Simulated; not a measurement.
# The ZnS/ZnSe superlattice along [001]: levels across the interface, part 2 of 4

Wanted: how the levels line up in the ZnS/ZnSe superlattice along [001].

DFT, LDA, plane-wave PAW, scalar-relativistic; PAW set soft_1.

So far: The structure; Relaxing the atoms.

### 3. Layer-resolved bands, DOS and potential

The main run: states along the in-plane path, weighed by the side they lie on, with the projected DOS and the planar potential.

Input file input.yaml:

```yaml
crystal:
  lattice:
    - [3.8212050455, 0.0, 0.0]
    - [0.0, 3.8212050455, 0.0]
    - [0.0, 0.0, 21.8438802359]
  atoms:
    - { symbol: Zn, position: [0.0, 0.0, 0.0014150417] }
    - { symbol: S, position: [0.5, 0.0, 0.0604943916] }
    - { symbol: Zn, position: [0.5, 0.5, 0.1196762277] }
    - { symbol: S, position: [0.0, 0.5, 0.1787413662] }
    - { symbol: Zn, position: [0.0, 0.0, 0.2378194544] }
    - { symbol: S, position: [0.5, 0.0, 0.2968975426] }
    - { symbol: Zn, position: [0.5, 0.5, 0.3559626811] }
    - { symbol: S, position: [0.0, 0.5, 0.4151445171] }
    - { symbol: Zn, position: [0.0, 0.0, 0.4742238671] }
    - { symbol: Se, position: [0.5, 0.0, 0.5401995397] }
    - { symbol: Zn, position: [0.5, 0.5, 0.6059914384] }
    - { symbol: Se, position: [0.0, 0.5, 0.6719098283] }
    - { symbol: Zn, position: [0.0, 0.0, 0.7378194544] }
    - { symbol: Se, position: [0.5, 0.0, 0.8037290805] }
    - { symbol: Zn, position: [0.5, 0.5, 0.8696474704] }
    - { symbol: Se, position: [0.0, 0.5, 0.9354393691] }
kpoints:
  mp_grid: { grid: [6, 6, 2] }
scf:
  occupations: { method: fermi_dirac, width: 0.02 }
  n_extra_bands: 17
hamiltonian:
  xc: lda
  pseudopotentials: { kind: paw, paw: { folder: soft_1 }, xc_functional: pbe }
output:
  forces: true
  stress: true
  write_potential: true
  volumetric_format: []
  dos:
    projected: true
    de: 0.05
    e_range: [-30, 12]
    nscf_kmesh: { grid: [10, 10, 2] }
    method: { smearing: { sigma: 0.1, scheme: gaussian } }
  eigenstates:
    kpoints:
      - [0.5, 0.5, 0.0]
      - [0.46428571, 0.46428571, 0.0]
      - [0.42857143, 0.42857143, 0.0]
      - [0.39285714, 0.39285714, 0.0]
      - [0.35714286, 0.35714286, 0.0]
      - [0.32142857, 0.32142857, 0.0]
      # [... 26 more points ...]
      - [0.5, 0.4, 0.0]
      - [0.5, 0.45, 0.0]
    e_range: [-8.0, 6.0]
    unfold:
      supercell_matrix: [[1, 0, 0], [0, 1, 0], [0, 0, 1]]
      layers: { axis: 3, edges: [0.11836, 0.29782, 0.61227, 0.79782] }
```

Started as:

```
dft run input.yaml --threads 4 --pin off --max-ram 11264MiB --backend cpu --events-out ev --progress --plain --runs-dir out
```

Numbers of over 12 decimals in the logs are rounded to 6 here.

Output:

```text
[...]
Crystal: 16 atoms, lattice volume = 318.956 Å³
Basis set: ecut = 420 eV, 6233 PW (Γ)
Bands: 109, of which v1, the nominal top of the filled ones, is band 92 counted from 1 (91 counted from 0)
Symmetry: 8 space group operations
[...]
k-points: 20 of 72
[...]
SCF iter   1: F=—  HF=-50995.066041 eV  |F-HF|=—  |Δ(HF+E_count)|=         —  Δρ=5.28e-2  dr2=5.74e0  ethr=3.10e-3  ⟨swp⟩=6.8  Hψ=9376  notcnv=0  defer=29
[...]
SCF iter  10: F=-50993.068022 eV  HF=-50993.068022 eV  |F-HF|=1.94e-9  |Δ(HF+E_count)|=   1.15e-6  Δρ=3.13e-6  dr2=2.63e-8  ethr=5.43e-11  ⟨swp⟩=16.8  Hψ=20994  notcnv=0
SCF 1 converged in 10 iterations: F = -50993.068022 eV  dr2 = 2.63e-8
[...]
NSCF: frozen V_eff on 42 k-points
[...]
SCF converged after 10 iterations
Free energy (F): -50993.068022 eV
[...]
Internal energy: -50993.068022 eV  (E = F + TS)
E sigma→0 (E₀):  -50993.068022 eV
Fermi energy:    7.670849 eV
[...]
--- Forces (eV/Å), atoms counted from 1 ---
  atom   1  Zn     0.00000000     0.00000000     0.00025942
  atom   2  S     -0.00000000     0.00000000    -0.00080359
  atom   3  Zn     0.00000000    -0.00000000     0.00028817
  atom   4  S     -0.00000000    -0.00000000    -0.00026356
  atom   5  Zn     0.00000000     0.00000000    -0.00000000
  atom   6  S     -0.00000000    -0.00000000     0.00026356
  atom   7  Zn     0.00000000     0.00000000    -0.00028817
  atom   8  S     -0.00000000     0.00000000     0.00080359
  atom   9  Zn     0.00000000    -0.00000000    -0.00025942
  atom  10  Se    -0.00000000     0.00000000     0.00101324
  atom  11  Zn     0.00000000    -0.00000000    -0.00013958
  atom  12  Se    -0.00000000     0.00000000     0.00024272
  atom  13  Zn     0.00000000     0.00000000    -0.00000000
  atom  14  Se    -0.00000000     0.00000000    -0.00024272
  atom  15  Zn     0.00000000    -0.00000000     0.00013958
  atom  16  Se    -0.00000000     0.00000000    -0.00101324
  max |Σ_I F_I| component: 4.45e-16 eV/Å
--- Stress (GPa, compression-positive) ---
        0.571888       0.000000       0.000000
        0.000000       0.571888       0.000000
        0.000000       0.000000      -0.002473
  P = ⅓ Tr σ = 0.3804 GPa (3.804 kbar)
--- Band table (eV; the first three rows and the last of 20) ---
  k-point 0: bands = [... 88 lower, 6.3907, 6.6886, 6.9060, 6.9060, 8.4151, 9.5394, 9.7884, 9.7890, ... 13 higher]
  k-point 1: bands = [... 88 lower, 6.5169, 6.5169, 6.8789, 6.8789, 8.8374, 8.9716, 9.5655, 9.7830, ... 13 higher]
  k-point 2: bands = [... 88 lower, 6.3610, 6.3930, 6.3960, 6.8455, 9.5288, 9.8051, 9.8435, 10.0182, ... 13 higher]
  k-point 19: bands = [... 88 lower, 4.2007, 4.2185, 4.3276, 4.3276, 9.7513, 9.7513, 9.9104, 9.9104, ... 13 higher]
```

The job ended after 2.4 min (4 threads of Arm Neoverse V1, shared host; peak memory 1.7 GiB; 9.6 min of CPU time).

Reading the cycles: dr2 is the Hartree energy of the density residual (eV), the measure of convergence; HF is the Harris–Foulkes estimate of the energy, which meets the free energy F at convergence.

This step gave:

| Item | Value |
| --- | --- |
| free energy | -50993.0680 eV |
| Fermi energy | 7.671 eV |
| pressure | 0.3804 GPa |
| gap on the k-mesh | 1.509 eV |
| zero of energy | valence-band maximum |
| share of occupied states in no projected shell | 0.0112 of the occupied states in the window |

A(k,E), total over k along the path and E. Zero: valence-band maximum.

Ten even steps from '0' (0.2 eV⁻¹) to '9' (35.1 eV⁻¹), each cell a mean:
```
00000000110000000111111011211110000
00100001111100000110000000011011100
11111221111110001100000000001110111
11111111111111111111111000111111111
11110000000111111111110010000011111
00000000000001110000000000000000000
00000000000000000000000000000000000
00000000000000000000000000000000000
00000000000000000000000000000000000
00000000000000000000000000000000000
00000000000111111100000000000000000
00000000111111111111111111100000000
00000011111111211111222211221000000
00012211111111111111111111222221000
22321111111111111111000000012222322
32211111111111111011000000000122223
00111111000000000000100000000000000
00001100000000000000000000000000000
22221111110000000011111111111122222
22111111000000000001111111111111122
44444433333333333333334444444444444
99999999999999999999999999999999999
```
Columns: k along the path (Å⁻¹) from 0 to 2.81; rows upwards: E (eV) from -6.93 to 5.85.

A(k,E), ZnS middle over k along the path and E. Zero: valence-band maximum.

Ten even steps from '_' (0.04 eV⁻¹) to '@' (6.74 eV⁻¹), each cell a mean:
```
________..____......______________..........______..::::......________
____....____....::....______________..________________........::..____
..........::::::..::::..__________..____________________......__......
............____....................______....______..................
........____________........................____..__________..........
__________________________........____________________________________
______________________________________________________________________
______________________________________________________________________
______________________________________________________________________
______________________________________________________________________
______________________________________________________________________
__________________..........................__________________________
____________............................::::::::::::....______________
________..::......................................::::::......________
..::::::......__..................::......__..______..::::::::::::::..
----::............::....................________________..::::::::----
......................____________..____..____________________........
________....__________________________________________________________
....................________________..................................
::::::::........______________________....................::::::::::::
========----------::::::::::::::::::::------------------------========
%%%%@@@@@@@@@@@@@@%%%%%%%%%%%%%%%%%%%%%%@@@@@@@@@@@@@@@@@@@@@@@@@@%%%%
```
Columns: k along the path (Å⁻¹) from 0 to 2.81; rows upwards: E (eV) from -6.93 to 5.85.

A(k,E), ZnSe middle over k along the path and E. Zero: valence-band maximum.

Ten even steps from '_' (0.04 eV⁻¹) to '@' (5.90 eV⁻¹), each cell a mean:
```
________________......____________..::........................________
____..________......::..__________..__________________..____......____
............::........::..........______________________....____......
....................__......................________..................
..........______________..........____________________..____..::......
______________________________________________________________________
______________________________________________________________________
______________________________________________________________________
______________________________________________________________________
______________________________________________________________________
____________________....::::..::..............________________________
______________..............................::::::::..________________
__________................::::::......::::::........::--::..__________
____..::::::..........::::............________..........::::::::..____
------::..........::....________........______________....::::::------
::::........::::....__________________..____________________....::::::
________........________________________..____________________________
______......__________________________________________......__________
::::::::............________________....................::::::::::::::
................______________________................................
++++++++==========----------------------====================++++++++++
%%%%%%@@@@@@@@@@@@@@@@@@@@@@@@@@@@@@@@@@@@@@@@@@@@@@@@@@@@@@@@@@%%%%%%
```
Columns: k along the path (Å⁻¹) from 0 to 2.81; rows upwards: E (eV) from -6.93 to 5.85.

Peaks of A(k,E) at the labelled points: for each region the eleven nearest the zero at most, each over 6 % of that point's highest, less those above the energy where the solved bands run out; weight and spread sum the levels within three half widths or 0.3 eV, so near peaks share levels. Peaks of the spectral function, the first 40 of 86 rows:

```
point    weight on  E (eV)  A (1/eV)  weight near the peak  rms spread of levels (eV)
    M        total   -6.64      37.7                    40                      0.263
    M        total   -5.32     9.505                     8                      0.184
    M        total   -2.94     14.83                    16                      0.257
    M        total    2.66     3.901                     2                          0
    M        total     3.6     8.316                     6                      0.126
    M        total    4.26     7.184                     4                      0.032
    M        total     5.2      4.11                     4                      0.245
    M        total    5.68     3.888                     4                      0.245
    M   ZnS middle   -6.68     7.102                   7.7                      0.282
    M   ZnS middle   -5.38     2.767                 1.525                      0.037
    M   ZnS middle   -3.26     2.831                 2.685                      0.178
    M   ZnS middle    2.66      0.58                  0.29                          0
    M   ZnS middle    3.62     1.554                 1.017                      0.111
    M   ZnS middle    4.28     1.489                 0.837                      0.025
    M   ZnS middle    5.22     0.799                 0.832                      0.244
    M   ZnS middle    5.68     0.857                 0.832                      0.244
    M  ZnSe middle    -6.6     6.423                  6.58                      0.236
    M  ZnSe middle   -4.96     2.405                 1.379                       0.02
    M  ZnSe middle   -2.82     3.016                 2.816                      0.191
    M  ZnSe middle    2.66     0.828                 0.431                          0
    M  ZnSe middle    3.58      1.49                 1.193                      0.135
    M  ZnSe middle    4.28     1.111                 0.599                      0.031
    M  ZnSe middle     5.2     0.722                  0.65                      0.242
    M  ZnSe middle    5.68     0.584                  0.65                      0.242
    Γ        total    -4.5     4.043                     2                      0.013
    Γ        total   -2.88     5.817                     6                      0.275
    Γ        total   -2.42     5.555                     6                      0.316
    Γ        total   -2.08     5.668                     7                      0.374
    Γ        total    -1.5     9.785                     8                      0.258
    Γ        total   -0.58     6.242                     7                      0.296
    Γ        total   -0.06     5.104                     5                      0.231
    Γ        total     1.5     2.108                     1                          0
    Γ        total    2.92     6.913                     6                      0.224
    Γ        total     3.9     6.893                     7                       0.27
    Γ        total    5.04     3.857                     2                      0.018
    Γ   ZnS middle   -5.26     0.497                  0.13                          0
    Γ   ZnS middle    -4.5     0.815                  0.41                      0.011
    Γ   ZnS middle   -2.86     1.967                 1.628                      0.212
    Γ   ZnS middle   -2.08     0.876                 1.145                      0.384
    Γ   ZnS middle   -1.48      1.82                 1.103                      0.066
```

The DOS has structure finer than the step of the table below, so its rows give means over 1 eV, whole bins alone (the curve runs from -15.6 to 5.44 eV). Peaks (eV: height): total -12.7: 25.8, -6.9: 109, -6.6: 122; Zn 3d -6.9: 99.2, -6.6: 119; S 3p -7.0: 5.99, -2.7: 6.45, -2.2: 6.74, -1.6: 6.29; Se 4p -5.1: 4.57, -2.1: 6.11, -1.5: 6.29, -1.1: 6.21; Se 4s -12.7: 11.8.

* holds the states left over by the projection beside any projected weight of its own. Table of DOS by E, zero at the valence-band maximum; means over each step; 7 of 8 lines; values in states/eV/cell:

```
E (eV)    total    Zn 3d     S 3p    Se 4p    Se 4s     S 3s    Zn 4s
   -15        0        0        0        0        0        0        0
   -14    0.845  0.00665  0.00310  0.00289    0.265    0.302    0.262
   -13     13.7    0.652   0.0450   0.0505     5.94     5.52     1.42
   -12     1.46    0.101  0.00123  0.00135    0.589    0.732   0.0262
   -11        0        0        0        0        0        0        0
   -10        0        0        0        0        0        0        0
    -9        0        0        0        0        0        0        0
    -8        0        0        0        0        0        0        0
    -7     58.2     53.9     2.12     1.48   0.0157   0.0245    0.569
    -6     23.0     21.0    0.722    0.426    0.169    0.196    0.471
    -5     9.51     1.46     2.63     2.78    0.176    0.233     2.10
    -4     4.24    0.603     1.63     1.13    0.152    0.159    0.464
    -3     10.6    0.779     5.00     3.81    0.105    0.113    0.348
    -2     12.9    0.782     5.74     5.57   0.0649   0.0602    0.205
    -1     8.43    0.499     2.83     4.69   0.0258   0.0184   0.0682
     0     1.11   0.0657    0.201    0.811  0.00164  0.00149  0.00406
     1  0.00467        0        0        0   8.0e-4   8.7e-4  0.00295
     2    0.171   6.0e-4   0.0120   0.0157   0.0193   0.0233   0.0918
     3     4.71   0.0154    0.302    0.350    0.153    0.199     1.57
     4     11.1   0.0336    0.883    0.947    0.188    0.239     3.51
```

This run's widths, added to any smearing of the DOS itself: Gaussian 0.45 eV, Lorentzian 0.05 eV. The intensity by binding energy, zero at the valence-band maximum; values in % of the maximum within 13 eV:

```
binding energy (eV)  21.2 eV  40.8 eV  100 eV  1486.7 eV  5950 eV
                 -1    0.180   0.0240  0.0193     0.0372   0.0720
                  0     4.25    0.276   0.138      0.624     1.61
                  1     34.4     2.32    1.34       4.88     12.0
                  2     47.7     3.49    2.30       6.77     15.8
                  3     35.5     2.90    2.06       5.39     12.6
                  4     10.5     1.42    1.14       2.48     6.49
                  5     27.1     3.68    2.88       6.58     17.8
                  6     14.3     13.5    13.5       13.9     10.9
                  7     69.3     63.0    62.9       63.3     39.8
                  8    0.553    0.478   0.476      0.489    0.356
                  9    0.175    0.139   0.137      0.149    0.150
                 10   0.0915   0.0702  0.0681     0.0853    0.142
                 11   0.0579   0.0503  0.0462     0.0841    0.259
                 12        -    0.225   0.163      0.749     3.68
                 13        -     3.33    2.26       13.3     71.0
                 14        -    0.136  0.0879      0.534     2.81
                 15        -   0.0186  0.0157     0.0429    0.177
```

Maxima picked by a test of local sharpness, so broad peaks and shoulders can be missing; peaks within 0.45 eV of a curve's cut are left out. Valence peaks, by row:

```
photon energy (eV)  binding energy (eV)  height (% of the maximum within 13 eV)  main shell  its share (%)
              21.2                6.732                                     100       Zn 3d          80.09
              21.2                5.132                                   28.56       Se 4p           61.8
              21.2                2.132                                    48.2       Se 4p          63.31
              40.8                12.68                                   5.011        S 3s          54.23
              40.8                6.632                                     100       Zn 3d          99.03
               100                6.632                                     100       Zn 3d          99.51
              1487                12.73                                   19.11       Se 4s          48.97
              1487                6.632                                     100       Zn 3d          97.48
              1487                5.132                                   6.873       Se 4p          34.39
              5950                12.73                                     100       Se 4s          64.45
              5950                6.682                                   61.55       Zn 3d          86.07
              5950                5.082                                   18.48       Se 4p             39
              5950                2.132                                   16.09       Se 4p          75.69
```

The planar mean, electrostatic potential oscillates, so the rows of the table below give means over windows of 1 Å about each position, cut where the curve ends. Its maxima inside the range that stand out by 2 % of the span (Å: eV): 0.7: -3.04, 1.9: -3.02, 3.3: -3.05, 4.5: -3.03, 5.8: -3.06, 7.1: -3.05, 8.4: -3.01, 9.6: -3.07, 11.8: -0.181, 14.7: -0.195, 17.6: -0.221, 20.4: -0.199. Its minima: 1.3: -3.82, 2.6: -5.75, 3.9: -3.81, 5.2: -5.72, 6.6: -3.80, 7.7: -5.71, 9.0: -3.81, 10.3: -5.70, 13.3: -5.64, 16.2: -5.61, 18.9: -5.58.

From the valence-band maximum. Planar mean, electrostatic potential against z; means over each step:

z (Å), planar mean, electrostatic potential (eV) and a bar from the least value:
```
        0      -4.89 
        1      -3.47 ##########
        2      -3.76 ########
        3      -4.26 #####
        4      -3.51 ##########
        5      -4.63 ##
        6      -3.52 ##########
        7      -3.56 ##########
        8      -4.57 ##
        9      -3.51 ##########
       10      -4.31 ####
       11      -2.60 #################
       12      -0.76 ##############################
       13      -4.23 #####
       14      -2.06 #####################
       15      -0.96 #############################
       16      -4.46 ###
       17      -1.60 ########################
       18      -1.23 ###########################
       19      -4.57 ##
       20      -1.22 ###########################
       21      -1.63 ########################
```

(Part 2 of 4 ends here.)

[Logs are printed without paths, hosts, clocks, repeated set-up lines and the standing remarks that a program may print on its own settings, such as how far it seeks lower states.]

[Hosts, paths, dates, database ids (printed as entryN), source tags and the programs' standing remarks are cut or masked in the printed files.]

[Maps of the electrostatic potential energy from the program leave out the sawtooth potential of an applied field or a dipole correction, so their vacuum need not be flat; work functions include it.]
